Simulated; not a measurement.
Planning a run of the program on CaZrS3 (Pnma). The input:

```yaml
crystal:
  lattice:
    - [7.082334, 0.0, 0.0]
    - [0.0, 9.662054, 0.0]
    - [0.0, 0.0, 6.5877]
  atoms:
    - { symbol: Ca, position: [0.09278, 0.25, 0.033387] }
    - { symbol: Ca, position: [0.40722, 0.75, 0.533387] }
    - { symbol: Ca, position: [0.59278, 0.25, 0.466613] }
    - { symbol: Ca, position: [0.90722, 0.75, 0.966613] }
    - { symbol: Zr, position: [0.0, 0.0, 0.5] }
    - { symbol: Zr, position: [0.5, 0.0, 0.0] }
    - { symbol: Zr, position: [0.5, 0.5, 0.0] }
    - { symbol: Zr, position: [0.0, 0.5, 0.5] }
    - { symbol: S, position: [0.190566, 0.56411, 0.816615] }
    - { symbol: S, position: [0.309434, 0.43589, 0.316615] }
    - { symbol: S, position: [0.690566, 0.93589, 0.683385] }
    - { symbol: S, position: [0.809434, 0.06411, 0.183385] }
    - { symbol: S, position: [0.809434, 0.43589, 0.183385] }
    - { symbol: S, position: [0.690566, 0.56411, 0.683385] }
    - { symbol: S, position: [0.309434, 0.06411, 0.316615] }
    - { symbol: S, position: [0.190566, 0.93589, 0.816615] }
    - { symbol: S, position: [0.965508, 0.25, 0.625417] }
    - { symbol: S, position: [0.534492, 0.75, 0.125417] }
    - { symbol: S, position: [0.465508, 0.25, 0.874583] }
    - { symbol: S, position: [0.034492, 0.75, 0.374583] }
kpoints:
  mp_grid: { grid: [2, 2, 2] }
hamiltonian:
  xc: lda
scf:
  occupations: { method: fixed }
gw:
  n_empty_bands: 1023
  ecut_chi: 100
  qp_bands: [v6, c6]
  qp_kpoints: [[0, 0, 0]]
  screening: { model: contour_deformation }
```

```sh
dft run input.yaml --threads 24 --pin off --max-ram 82944MiB --backend cuda --events-out ev --progress --plain --runs-dir out --devices 1 --max-vram 78GiB
```

Question: Estimate wall time and host memory on 1 × NVIDIA GB200 (shared by 2 runs) with 24 threads of Arm Neoverse V2, shared host.

It took 21 s; on shared hardware allow 10 s to 41 s. Peak host memory was 3.7 GiB. The sizes that set the cost: 8793 plane waves a state, 8 irreducible k points, 1103 bands summed, 1019 plane waves in the screening and 7 SCF cycles.

The screening grows as filled bands × empty bands × pairs of k points, times the square of the screening basis for the matrix.

[Paths, hosts, dates, memory and timing lines, banners, echoed tables and standing remarks are left out of the program output.]

[Logs are printed without paths, hosts, clocks, repeated set-up lines and the standing remarks that a program may print on its own settings, such as how far it seeks lower states.]

[Runs of the session that timed out or met a known fault of the program may be left out.]

[Cells called generated may have been cut or substituted from an entry of the Crystallography Open Database or the Materials Project.]

[Hosts, paths, dates, database ids (printed as entryN), source tags and the programs' standing remarks are cut or masked in the printed files.]
